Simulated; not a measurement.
**Bands by layer and vacuum level of monolayer T-MgI2**

How far below the vacuum do the levels of monolayer T-MgI2 lie, and where along the normal do they sit? Spin–orbit coupling is left out of the bands unless a step names it.

Main program and level: unnamed code; DFT, PBEsol, plane-wave PAW, scalar-relativistic; PAW set soft_1.

### Step 1. The structure

The cell holds 3 atoms: 2 I and 1 Mg. Its edges and angles: a = 4.140 Å, b = 4.140 Å, c = 18.440 Å, α = 90.0°, β = 90.0°, γ = 120.0°. It derives from MgI2. How the cell was made: sheets cut from a layered crystal; 1 sheet; biaxial strain (%): 0. Regions: L1, 1 atom (1 I); L2, 1 atom (1 Mg); L3, 1 atom (1 I). Vacuum lies along c.

### Step 2. Relaxation

The cut or typed positions aren't at rest, and spectra shift with geometry, so the relaxation comes first. A dispersion term is on.

input.yaml

```yaml
crystal:
  lattice:
    - [4.14, 0.0, 0.0]
    - [-2.07, 3.585345172, 0.0]
    - [0.0, 0.0, 18.44]
  atoms:
    - { symbol: I, position: [0.333333333, 0.666666667, 0.593275488] }
    - { symbol: Mg, position: [0.0, 0.0, 0.5] }
    - { symbol: I, position: [0.666666667, 0.333333333, 0.406724512] }
kpoints:
  mp_grid: { grid: [6, 6, 1] }
scf:
  occupations: { method: fermi_dirac, width: 0.02 }
  n_extra_bands: 8
hamiltonian:
  xc: pbesol
  pseudopotentials: { kind: paw, paw: { folder: soft_1 }, xc_functional: pbe }
  dispersion: d3bj
output:
  forces: true
  write_potential: true
  volumetric_format: []
relax:
  f_tol: 0.03
  max_steps: 45
```

Command:

```console
$ dft run input.yaml --threads 4 --pin off --max-ram 11264MiB --backend cpu --events-out ev --progress --plain --runs-dir out
```

Numbers of over 12 decimals in the logs are rounded to 6 here.

Output:

```text
scf.n_extra_bands = 8 over 22 filled bands (N_el = 44.0): the run solves 30 bands
Engine: dft, aarch64-unknown-linux-gnu
Pseudopotentials: kind: paw
Pseudopotential: I, paw, valence charge 17, recommended cutoff 420 eV (normal), soft_1/I.paw
Pseudopotential: Mg, paw, valence charge 10, recommended cutoff 420 eV (normal), soft_1/Mg.paw
Functional definition: PBEsol
  exchange = pbesol_x
  correlation = pbesol_c
Crystal: 3 atoms, lattice volume = 273.711 Å³
Basis set: ecut = 420 eV, 5269 PW (Γ), exchange–correlation on 60×60×250 points (8 copies of the dense FFT grid, shifted against one another)
Bands: 30, of which v1, the nominal top of the filled ones, is band 22 counted from 1 (21 counted from 0)
Symmetry: 12 space group operations
Space group: P-3m1 (ITA 164), of the structure as read, at distance tolerance 6.5e-5 Å
k-points: 7 of 36
Non-local potential: I, projectors of the file, l = 0: 2, l = 1: 2, l = 2: 2, l = 3: 1
Non-local potential: Mg, projectors of the file, l = 0: 3, l = 1: 2, l = 2: 1
PAW form: soft (Blöchl's): semilocal exchange-correlation on the pseudo side does not see the compensation charge
PAW frozen core: I, regenerated for the run's functional, and the local potential with it (the file was generated under x = pbe(κ = 0.804, μ = 0.219515), c = pbe(β = 0.066725))
PAW frozen core: Mg, regenerated for the run's functional, and the local potential with it (the file was generated under x = pbe(κ = 0.804, μ = 0.219515), c = pbe(β = 0.066725))
PAW one-centre angular grid: I, 590 points (default); XC on 64 Gauss nodes
PAW one-centre angular grid: Mg, 110 points (default); XC on 64 Gauss nodes
Initial density: superposition of atomic densities (neutral atoms: chi_scale 0, normalization atom)
Initial wavefunctions: pseudopotential atomic-orbital guess
Functional: x = pbesol(κ = 0.804, μ = 0.123457), c = pbesol(β = 0.046)
iter 1 solved again at ethr=1.37e-3 eV; its pass at ethr=3.10e-3 eV (dr2=6.02e-1 eV) is discarded
SCF iter   1: F=—  HF=-16780.724425 eV  |F-HF|=—  |Δ(HF+E_count)|=         —  Δρ=1.00e-2  dr2=5.60e-1  ethr=1.37e-3  ⟨swp⟩=1.7  Hψ=1503  notcnv=0
preconditioner: auto → Resta (q_TF=auto, 2.012 Å⁻¹)  ε∞=1.7  [insulator: Δε(μ)=3.909 eV  Ē_g=10.948 eV  σ=0.020 eV  W_gap=1.00  n_scr=40 (ndim 8)  ℏωp=9.0 eV  f_vac=0.617  D(μ)=0.00/eV (n_scr^D=0)  ε∞_Penn≈1.7  vacuum switching on, ρ_ref=8.7e-3 e/Å³]
SCF iter   2: F=—  HF=-16780.577070 eV  |F-HF|=—  |Δ(HF+E_count)|=   1.47e-1  Δρ=4.89e-3  dr2=9.06e-2  ethr=1.27e-3  ⟨swp⟩=3.4  Hψ=356  notcnv=0
SCF iter   3: F=—  HF=-16780.561657 eV  |F-HF|=—  |Δ(HF+E_count)|=   1.54e-2  Δρ=1.61e-3  dr2=1.54e-2  ethr=2.06e-4  ⟨swp⟩=3.7  Hψ=366  notcnv=0
SCF iter   4: F=—  HF=-16780.559236 eV  |F-HF|=—  |Δ(HF+E_count)|=   2.42e-3  Δρ=5.59e-4  dr2=9.32e-4  ethr=3.49e-5  ⟨swp⟩=4.9  Hψ=437  notcnv=0
SCF iter   5: F=—  HF=-16780.559243 eV  |F-HF|=—  |Δ(HF+E_count)|=   7.17e-6  Δρ=1.33e-4  dr2=3.13e-5  ethr=2.12e-6  ⟨swp⟩=2.0  Hψ=263  notcnv=0
SCF iter   6: F=-16780.559257 eV  HF=-16780.559256 eV  |F-HF|=3.30e-7  |Δ(HF+E_count)|=   1.37e-5  Δρ=1.70e-5  dr2=5.46e-7  ethr=5.11e-8  ⟨swp⟩=12.0  Hψ=1714  notcnv=0
SCF 1 converged in 6 iterations: F = -16780.559257 eV  dr2 = 5.46e-7
  greatest PAW one-centre occupation: 1.000 electrons in one spin orbital (limit 2), on the Mg atom at site 1 (counted from 0), in its partial waves of l = 0
relax step   1: F+E_penalty+E_count = -16780.55925674 eV  Δ(F+E_penalty+E_count) = +0.000e0 eV  max|allowed force component| = 3.114e-1 eV/Å  Δτ_max = 0.0000 Å  (6 SCF iters, dr2 threshold 2.25e-5 eV, accepted)
Initial density: handed on by an earlier stage of this run
Initial wavefunctions: those handed on with the density
iter 1 solved again at ethr=2.84e-5 eV; its pass at ethr=3.10e-3 eV (dr2=1.25e-2 eV) is discarded
SCF iter   1: F=—  HF=-16780.578045 eV  |F-HF|=—  |Δ(HF+E_count)|=         —  Δρ=2.03e-3  dr2=2.08e-2  ethr=2.84e-5  ⟨swp⟩=2.6  Hψ=984  notcnv=0  defer=21
eigensolver tolerance schedule calibrated: the retry pair's looser diagonalisation under-reported the residual by θ = 0.40 (0.20/decade); ethr = c·dr2/N_el runs at the constant in force after the calibration composes with the one it found (an armed cap, an earlier calibration), c = 2.6e-2
preconditioner: auto → Resta (q_TF=auto, 2.012 Å⁻¹)  ε∞=1.7  [insulator: Δε(μ)=3.649 eV  Ē_g=10.839 eV  σ=0.020 eV  W_gap=1.00  n_scr=40 (ndim 8)  ℏωp=9.0 eV  f_vac=0.633  D(μ)=0.00/eV (n_scr^D=0)  ε∞_Penn≈1.7  vacuum switching on, ρ_ref=8.5e-3 e/Å³]
SCF iter   2: F=—  HF=-16780.573253 eV  |F-HF|=—  |Δ(HF+E_count)|=   4.79e-3  Δρ=8.29e-4  dr2=2.10e-3  ethr=1.24e-5  ⟨swp⟩=4.0  Hψ=416  notcnv=0  defer=21
SCF iter   3: F=—  HF=-16780.572854 eV  |F-HF|=—  |Δ(HF+E_count)|=   3.99e-4  Δρ=4.21e-4  dr2=4.25e-4  ethr=1.25e-6  ⟨swp⟩=2.3  Hψ=371  notcnv=0  defer=21
SCF iter   4: F=—  HF=-16780.572796 eV  |F-HF|=—  |Δ(HF+E_count)|=   5.84e-5  Δρ=5.06e-5  dr2=7.32e-6  ethr=2.53e-7  ⟨swp⟩=3.0  Hψ=394  notcnv=0  defer=21
SCF iter   5: F=-16780.572798 eV  HF=-16780.572798 eV  |F-HF|=1.55e-7  |Δ(HF+E_count)|=   2.45e-6  Δρ=9.12e-6  dr2=2.17e-7  ethr=3.61e-9  ⟨swp⟩=11.4  Hψ=1383  notcnv=0
SCF 2 converged in 5 iterations: F = -16780.572798 eV  dr2 = 2.17e-7
relax step   2: F+E_penalty+E_count = -16780.57279830 eV  Δ(F+E_penalty+E_count) = -1.354e-2 eV  max|allowed force component| = 1.935e-1 eV/Å  Δτ_max = 0.1022 Å  (5 SCF iters, dr2 threshold 6.06e-6 eV, accepted)
SCF iter   1: F=—  HF=-16780.580519 eV  |F-HF|=—  |Δ(HF+E_count)|=         —  Δρ=7.79e-4  dr2=2.93e-3  ethr=7.40e-5  ⟨swp⟩=6.3  Hψ=647  notcnv=0  defer=19
preconditioner: auto → Resta (q_TF=auto, 2.012 Å⁻¹)  ε∞=1.7  [insulator: Δε(μ)=3.655 eV  Ē_g=10.786 eV  σ=0.020 eV  W_gap=1.00  n_scr=40 (ndim 8)  ℏωp=9.0 eV  f_vac=0.629  D(μ)=0.00/eV (n_scr^D=0)  ε∞_Penn≈1.7  vacuum switching on, ρ_ref=8.4e-3 e/Å³]
SCF iter   2: F=—  HF=-16780.579925 eV  |F-HF|=—  |Δ(HF+E_count)|=   5.94e-4  Δρ=3.38e-4  dr2=3.09e-4  ethr=6.66e-6  ⟨swp⟩=2.7  Hψ=351  notcnv=0  defer=19
SCF iter   3: F=—  HF=-16780.579851 eV  |F-HF|=—  |Δ(HF+E_count)|=   7.42e-5  Δρ=1.67e-4  dr2=6.45e-5  ethr=7.02e-7  ⟨swp⟩=2.0  Hψ=232  notcnv=0  defer=19
SCF iter   4: F=-16780.579845 eV  HF=-16780.579845 eV  |F-HF|=3.20e-7  |Δ(HF+E_count)|=   5.80e-6  Δρ=2.14e-5  dr2=1.30e-6  ethr=5.32e-9  ⟨swp⟩=11.0  Hψ=1584  notcnv=0
SCF 3 converged in 4 iterations: F = -16780.579845 eV  dr2 = 1.30e-6
relax step   3: F+E_penalty+E_count = -16780.57984540 eV  Δ(F+E_penalty+E_count) = -7.047e-3 eV  max|allowed force component| = 1.716e-2 eV/Å  Δτ_max = 0.0405 Å  (4 SCF iters, dr2 threshold 2.34e-6 eV, accepted)
iter 1 solved again at ethr=2.96e-9 eV; its pass at ethr=3.10e-3 eV (dr2=1.30e-6 eV) is discarded
SCF iter   1: F=—  HF=-16780.579852 eV  |F-HF|=—  |Δ(HF+E_count)|=         —  Δρ=2.14e-5  dr2=1.30e-6  ethr=2.96e-9  ⟨swp⟩=1.0  Hψ=592  notcnv=0  defer=19
preconditioner: auto → Resta (q_TF=auto, 2.012 Å⁻¹)  ε∞=1.7  [insulator: Δε(μ)=3.636 eV  Ē_g=10.784 eV  σ=0.020 eV  W_gap=1.00  n_scr=40 (ndim 8)  ℏωp=9.0 eV  f_vac=0.629  D(μ)=0.00/eV (n_scr^D=0)  ε∞_Penn≈1.7  vacuum switching on, ρ_ref=8.4e-3 e/Å³]
SCF iter   2: F=—  HF=-16780.579845 eV  |F-HF|=—  |Δ(HF+E_count)|=   7.07e-6  Δρ=1.18e-5  dr2=4.03e-7  ethr=2.96e-9  ⟨swp⟩=1.0  Hψ=191  notcnv=0  defer=19
SCF iter   3: F=—  HF=-16780.579846 eV  |F-HF|=—  |Δ(HF+E_count)|=   2.24e-7  Δρ=3.19e-6  dr2=1.02e-7  ethr=9.16e-10  ⟨swp⟩=2.0  Hψ=230  notcnv=0  defer=19
SCF iter   4: F=-16780.579846 eV  HF=-16780.579846 eV  |F-HF|=9.06e-10  |Δ(HF+E_count)|=   1.72e-8  Δρ=5.85e-7  dr2=1.19e-9  ethr=2.27e-10  ⟨swp⟩=10.0  Hψ=1193  notcnv=0
SCF 4 converged in 4 iterations: F = -16780.579846 eV  dr2 = 1.19e-9
relax step   4: F+E_penalty+E_count = -16780.57984552 eV  Δ(F+E_penalty+E_count) = -1.202e-7 eV  max|allowed force component| = 1.698e-2 eV/Å  Δτ_max = 0.0000 Å  (4 SCF iters, accepted)
NSCF: frozen V_eff on 7 k-points
the band table was solved once a step of the walk had ended and its energy, with any forces and stress, was formed, with the checks that follow a solve (1396 applications of the Hamiltonian). They found nothing against the state; the energy, forces and stress were not computed again (output.eigenvalues in the input reference)
SCF converged after 4 iterations
Free energy (F): -16780.579846 eV
Harris-Foulkes:  -16780.579846 eV  (|F-HF|=9.06e-10)
Internal energy: -16780.579846 eV  (E = F + TS)
E sigma→0 (E₀):  -16780.579846 eV
Fermi energy:    -0.406305 eV
--- Per-component energies (eV) ---
  E_band       = -1430.632191
  E_kinetic    = 389.879860
  E_local      = -24161.219495  (includes V_loc(G=0)·N_el)
  E_nonlocal   = 432.327703
  E_hartree    = 11434.463259
  E_xc         = -240.665106
  E_vxc        = -255.859104  (∫ρ·V_xc dr)
  E_paw        = -9699.808913  (= ΣΔE_a)
  E_vpaw       = -704.681788  (= ΣTr[D̂ρ^β])
  E_aug_tail   = -0.005107  (compensation charges beyond the density's cutoff)
  E_ewald      = 5064.147696
  E_disp       = -0.582877  (pairwise vdW)
  E_core_change = 0.883134  (= ΣΔE_core)
  E_smearing   = -0.000000  (= −TS)
  E_closure    = -0.000000  (closes the sum)
  Σ components = -16780.579846   (vs F -16780.579846, Δ=0.00e0)
--- Forces (eV/Å), atoms counted from 1 ---
  atom   1  I      0.00000000     0.00000000    -0.01697581
  atom   2  Mg     0.00000000     0.00000000     0.00000000
  atom   3  I     -0.00000000    -0.00000000     0.01697581
  max |Σ_I F_I| component: 4.63e-18 eV/Å
--- Band table (eV; the first three rows and the last of 7) ---
  k-point 0: bands = [... 18 lower, -2.5133, -2.5133, -2.2208, -2.2208, 1.8556, 2.6043, 3.8449, 3.9426, ... 4 higher]
  k-point 1: bands = [... 18 lower, -3.0264, -2.8142, -2.7467, -2.3076, 2.5269, 3.2287, 3.9329, 3.9877, ... 4 higher]
  k-point 2: bands = [... 18 lower, -3.7600, -3.2483, -2.7952, -2.5566, 1.8569, 3.2271, 3.7685, 4.7415, ... 4 higher]
  k-point 6: bands = [... 18 lower, -4.7314, -4.1974, -2.9972, -2.9972, 2.2720, 4.2525, 4.2525, 5.7661, ... 4 higher]
--- Relaxed structure (4 steps of the walk, 4 accepted, 0 SCFs on fresh bases) ---
  F+E_penalty+E_count = -16780.57984552 eV   max|allowed force component| = 1.698e-2 eV/Å
  atoms:
    - { symbol: I, position: [0.333333, 0.666667, 0.589928] }
    - { symbol: Mg, position: [0, 0, 0.5] }
    - { symbol: I, position: [0.666667, 0.333333, 0.410072] }
```

Elapsed: 4.8 s, on 4 threads of Arm Neoverse N1, shared host; peak memory 0.52 GiB; 17 s of CPU time.

The steps of the relaxation:

```
step  energy less that of the first step (eV)  largest force component (eV/Å)
   1                                   0.0000                          0.3114
   2                                  -0.0135                          0.1935
   3                                  -0.0206                          0.0172
   4                                  -0.0206                          0.0170
```

Forces are held to the 12 operations that the run works with; a distortion that breaks them can't arise in this run.

The atoms that moved most (Å):

```
atom     dx     dy      dz  length
  I1  0.000  0.000  -0.062   0.062
  I3  0.000  0.000   0.062   0.062
```

Final coordinates:

```xyz
3
Lattice="4.1400 0.0000 0.0000 -2.0700 3.5853 0.0000 0.0000 0.0000 18.4400" Properties=species:S:1:pos:R:3
I     0.0000    2.3902   10.8783
Mg    0.0000    0.0000    9.2200
I     2.0700    1.1951    7.5617
```

Numbers from this step:

```yaml
free_energy: -16780.5798 eV
fermi_energy: -0.4063 eV
symmetry_operations: 12
gap_on_the_k_mesh: 3.636 eV
ionisation_potential_upper_face: 6.415 eV
upper_vacuum_level_less_the_lowest_empty_level_kohn_sham_affinity: 2.779 eV
ionisation_potential_lower_face: 6.415 eV
```

The relaxation ends 6.9 meV an atom lower, with a largest force component of 0.017 eV/Å.

### Step 3. Bands by layer

The main run: bands along the zone's path, the projected DOS and the planar potential.

input.yaml

```yaml
crystal:
  lattice:
    - [4.1400000002, 0.0, 0.0]
    - [-2.0700000001, 3.5853451718, 0.0]
    - [0.0, 0.0, 18.44]
  atoms:
    - { symbol: I, position: [0.3333333333, 0.6666666667, 0.5899277836] }
    - { symbol: Mg, position: [0.0, 0.0, 0.5] }
    - { symbol: I, position: [0.6666666667, 0.3333333333, 0.4100722164] }
kpoints:
  mp_grid: { grid: [6, 6, 1] }
scf:
  occupations: { method: fermi_dirac, width: 0.02 }
  n_extra_bands: 8
hamiltonian:
  xc: pbesol
  pseudopotentials: { kind: paw, paw: { folder: soft_1 }, xc_functional: pbe }
output:
  forces: true
  write_potential: true
  volumetric_format: []
  dos:
    projected: true
    de: 0.05
    e_range: [-30, 12]
    method: { smearing: { sigma: 0.12, scheme: gaussian } }
  eigenstates:
    kpoints:
      - [0.33333333, 0.33333333, 0.0]
      - [0.31666667, 0.31666667, 0.0]
      - [0.3, 0.3, 0.0]
      - [0.28333333, 0.28333333, 0.0]
      - [0.26666667, 0.26666667, 0.0]
      - [0.25, 0.25, 0.0]
      # [... 40 more points ...]
      - [0.36666667, 0.26666667, 0.0]
      - [0.35, 0.3, 0.0]
    e_range: [-8.0, 6.0]
    unfold:
      supercell_matrix: [[1, 0, 0], [0, 1, 0], [0, 0, 1]]
      layers:
        axis: 3
        edges: [0.193153, 0.432554, 0.467462, 0.532538, 0.567446, 0.806847]
```

Output:

```text
[...]
Crystal: 3 atoms, lattice volume = 273.711 Å³
Basis set: ecut = 420 eV, 5269 PW (Γ), exchange–correlation on 60×60×250 points (8 copies of the dense FFT grid, shifted against one another)
Bands: 30, of which v1, the nominal top of the filled ones, is band 22 counted from 1 (21 counted from 0)
Symmetry: 12 space group operations
[...]
k-points: 7 of 36
[...]
SCF iter   7: F=-16779.996969 eV  HF=-16779.996969 eV  |F-HF|=1.49e-8  |Δ(HF+E_count)|=   4.96e-7  Δρ=2.72e-6  dr2=1.74e-8  ethr=2.27e-10  ⟨swp⟩=15.6  Hψ=1723  notcnv=0
SCF 1 converged in 7 iterations: F = -16779.996969 eV  dr2 = 1.74e-8
[...]
NSCF: frozen V_eff on 48 k-points
SCF converged after 7 iterations
Free energy (F): -16779.996969 eV
[...]
Internal energy: -16779.996969 eV  (E = F + TS)
E sigma→0 (E₀):  -16779.996969 eV
Fermi energy:    -0.406379 eV
[...]
--- Forces (eV/Å), atoms counted from 1 ---
  atom   1  I     -0.00000000     0.00000000     0.02895309
  atom   2  Mg     0.00000000     0.00000000     0.00000000
  atom   3  I      0.00000000    -0.00000000    -0.02895309
  max |Σ_I F_I| component: 6.94e-18 eV/Å
--- Band table (eV; the first three rows and the last of 7) ---
  k-point 0: bands = [... 18 lower, -2.5133, -2.5133, -2.2208, -2.2208, 1.8555, 2.6042, 3.8452, 3.9426, ... 4 higher]
  k-point 1: bands = [... 18 lower, -3.0264, -2.8143, -2.7468, -2.3076, 2.5268, 3.2286, 3.9329, 3.9877, ... 4 higher]
  k-point 2: bands = [... 18 lower, -3.7600, -3.2483, -2.7953, -2.5567, 1.8568, 3.2270, 3.7685, 4.7415, ... 4 higher]
  k-point 6: bands = [... 18 lower, -4.7314, -4.1974, -2.9972, -2.9972, 2.2719, 4.2524, 4.2524, 5.7660, ... 4 higher]
```

It took 8.1 s on 4 threads; peak memory 0.58 GiB.

This step gave:

```
free energy                                    : -16779.9970 eV
Fermi energy                                   : -0.4064 eV
zero of energy                                 : valence-band maximum
share of occupied states in no projected shell : 0.0143 of the occupied states in the window
```

A(k,E), total over k along the path and E. Zero: valence-band maximum.

Ten even steps from '0' (0.01 eV⁻¹) to '9' (4.64 eV⁻¹), each cell a mean:
```
543224564466666565321011115655
000122246532222322334444551000
000000122132123221112222100000
223332211321212323200000000222
000000000002331000023210132100
000000000000000000000122100000
000000000000000000000000000000
000000000000000000000000000000
000000000000000000000000000000
000000000000000000000000000000
000000000000000000000000000000
000000012357875332210000000000
433334787899789976556666654444
233465314520002344434455422332
223323452000000022233322255332
544333310000000001320000001345
333333333222222233333333333333
322220000001110000012333333333
000000000000000000000000000000
000000000000000000000000000000
000000000000000000000000000000
000000000000000000000000000000
```
Columns: k along the path (Å⁻¹) from 0 to 2.39; rows upwards: E (eV) from -5.89 to 6.53.

A(k,E), top over k along the path and E. Zero: valence-band maximum.

Ten even steps from '0' (0.00 eV⁻¹) to '9' (1.54 eV⁻¹), each cell a mean:
```
432224554455555554211011114544
000112235421112222333333441000
000000111122112221112222100000
222221101221212222100000000122
000000000002221000012100121000
000000000000000000000011100000
000000000000000000000000000000
000000000000000000000000000000
000000000000000000000000000000
000000000000000000000000000000
000000000000000000000000000000
000000012458985433210000000000
433334798898789976556666654344
233466314420002344433345422322
233322352000000022233322245332
543333210000000001220000001345
333322222211111222223333333333
222210000000000000012222222222
000000000000000000000000000000
000000000000000000000000000000
000000000000000000000000000000
000000000000000000000000000000
```
Columns: k along the path (Å⁻¹) from 0 to 2.39; rows upwards: E (eV) from -5.89 to 6.53.

A(k,E), middle over k along the path and E. Zero: valence-band maximum.

Values in eV⁻¹, 12 rows by 16 columns, each cell a mean:
```
0.41 0.28 0.32 0.44 0.44 0.30 0.19 0.24 0.28 0.28 0.25 0.22 0.22 0.34 0.45 0.46
0.15 0.23 0.27 0.27 0.24 0.19 0.14 0.15 0.29 0.25 0.15 0.16 0.17 0.06 0.06 0.14
0.17 0.10 0.04 0.02 0.02 0.09 0.15 0.14 0.03 0.09 0.25 0.25 0.23 0.26 0.26 0.19
0.01 0.01 0.01 0.01 0.00 0.01 0.01 0.01 0.01 0.01 0.01 0.02 0.03 0.02 0.01 0.01
0.00 0.00 0.00 0.00 0.00 0.00 0.00 0.00 0.00 0.00 0.00 0.01 0.01 0.00 0.00 0.00
0.01 0.01 0.01 0.01 0.01 0.01 0.01 0.01 0.01 0.01 0.01 0.01 0.01 0.01 0.01 0.01
0.09 0.10 0.10 0.13 0.18 0.25 0.30 0.28 0.22 0.16 0.14 0.13 0.11 0.11 0.10 0.09
0.16 0.17 0.16 0.19 0.20 0.12 0.05 0.08 0.16 0.17 0.21 0.28 0.33 0.31 0.21 0.16
0.33 0.29 0.27 0.19 0.08 0.04 0.03 0.03 0.05 0.15 0.16 0.08 0.04 0.06 0.24 0.32
0.17 0.17 0.18 0.20 0.22 0.24 0.26 0.25 0.23 0.21 0.19 0.22 0.25 0.24 0.19 0.17
0.01 0.01 0.01 0.01 0.01 0.01 0.01 0.01 0.01 0.01 0.01 0.01 0.01 0.01 0.01 0.01
0.00 0.00 0.00 0.00 0.00 0.00 0.00 0.00 0.00 0.00 0.00 0.00 0.00 0.00 0.00 0.00
```
Columns: k along the path (Å⁻¹) from 0 to 2.39; rows upwards: E (eV) from -5.89 to 6.53.

(Part 1 of 2 ends here.)

[Logs are printed without paths, hosts, clocks, repeated set-up lines and the standing remarks that a program may print on its own settings, such as how far it seeks lower states.]

[Hosts, paths, dates, database ids (printed as entryN), source tags and the programs' standing remarks are cut or masked in the printed files.]

[Maps of the electrostatic potential energy from the program leave out the sawtooth potential of an applied field or a dipole correction, so their vacuum need not be flat; work functions include it.]
